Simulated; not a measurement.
## GaP (F-43m): mode 4 T2 against carriers, fitted and tested on a withheld row

System: GaP (F-43m), 1 P and 1 Ga in the cell. Cell as run: a = 3.812, b = 3.812, c = 3.812 Å, angles 60.0, 60.0, 60.0°, 2 atoms. From the study “Free carriers and the phonons of GaP (F-43m)”.

Method: DFT LDA, scalar-relativistic, plane waves, PAW; PAW set soft_1. Settings shared by all rows: cutoff 420 eV. At 2 and 10 × 10²⁰ cm⁻³ the coarser mesh moves the optical modes by up to 0.31 cm⁻¹, a measure of the error left by the mesh there. The response is adiabatic: the carriers follow the ions at once. Where they cannot, as for a zone-centre mode faster than their scattering, measured shifts differ, and line shapes are not given here. The background stands for dopants without their size, scattering or local bonds, and the cell is that of the neutral crystal, although carriers also change the volume at rest, which would shift the modes as well. In a polar crystal the carriers also screen the field of the longitudinal modes, often the largest effect; only modes without that field are treated here.

Electrons count positive and holes negative; without the LO-TO term; modes are tracked from the neutral crystal by their patterns, and those within 0.3 cm⁻¹ of each other stand once; the cell of the neutral crystal is kept and the atoms are relaxed where symmetry leaves them free; all runs use 30×30×30 k points and Fermi-Dirac smearing of 0.03 eV.

Computed values, one withheld:

```
carriers (10²⁰ cm⁻³)  mode 4 T2 (cm⁻¹)
                   0            364.96
                   1                 ?
                   2            363.01
                   4            360.84
                   6            358.70
                  10            354.99
                  15            351.31
```

Q: Choose a law, fit it, and give the withheld mode 4 T2 (carriers = 1 10²⁰ cm⁻³).

**Law.** No simple law fixes the shift; it is smooth in the density once the band edge is well sampled, so an empirical parabola is fitted to the doped rows. In symbols, ω = c0 + c1 x + c2 x², x in 10²⁰ cm⁻³, with mode 4 T2 in cm⁻¹.

**Fit.** Least squares on 5 rows gives c0 = 365.448, c1 = -1.2444 and c2 = 0.020094.

```csv
carriers (10²⁰ cm⁻³),computed,fit,computed − fit
2,363.01,363.040,-0.030
4,360.84,360.792,0.048
6,358.70,358.705,-0.005
10,354.99,355.013,-0.023
15,351.31,351.303,0.007
```

At x = 4 the slope c1 + 2 c2 x is -1.08 cm⁻¹ for each 10²⁰ cm⁻³.

**Prediction.** At carriers = 1 10²⁰ cm⁻³ the law predicts 364.224 cm⁻¹. The computed value is 364.01 cm⁻¹, 0.214 below the prediction (0.1 % of it). The row lies beyond the fitted rows, so this is an extrapolation. The miss is 7.7 times the rms residual of the fit, 0.028.

So the prediction fails: the law follows the fitted rows but not this one.

Wall times in the study that this comes from, which may hold more runs than are used here (LDA, GaP, 2 atoms, cutoff 420 eV), all on 8 threads of Arm Neoverse N1, shared host:

| run | charge | k-mesh | runs | wall time |
| --- | --- | --- | --- | --- |
| cell relaxation | 0 | 8×8×8 | 2 | 1.5 to 3.5 s each |
| SCF | -0.058768 to 0 | 30×30×30 | 7 | 9.1 to 11 s each |
| DFPT phonons | -0.058768 to 0 | 24×24×24 to 30×30×30 | 9 | 51 to 97 s each |

[Logs are printed without paths, hosts, clocks, repeated set-up lines and the standing remarks that a program may print on its own settings, such as how far it seeks lower states.]

[Hosts, paths, dates, database ids (printed as entryN), source tags and the programs' standing remarks are cut or masked in the printed files.]
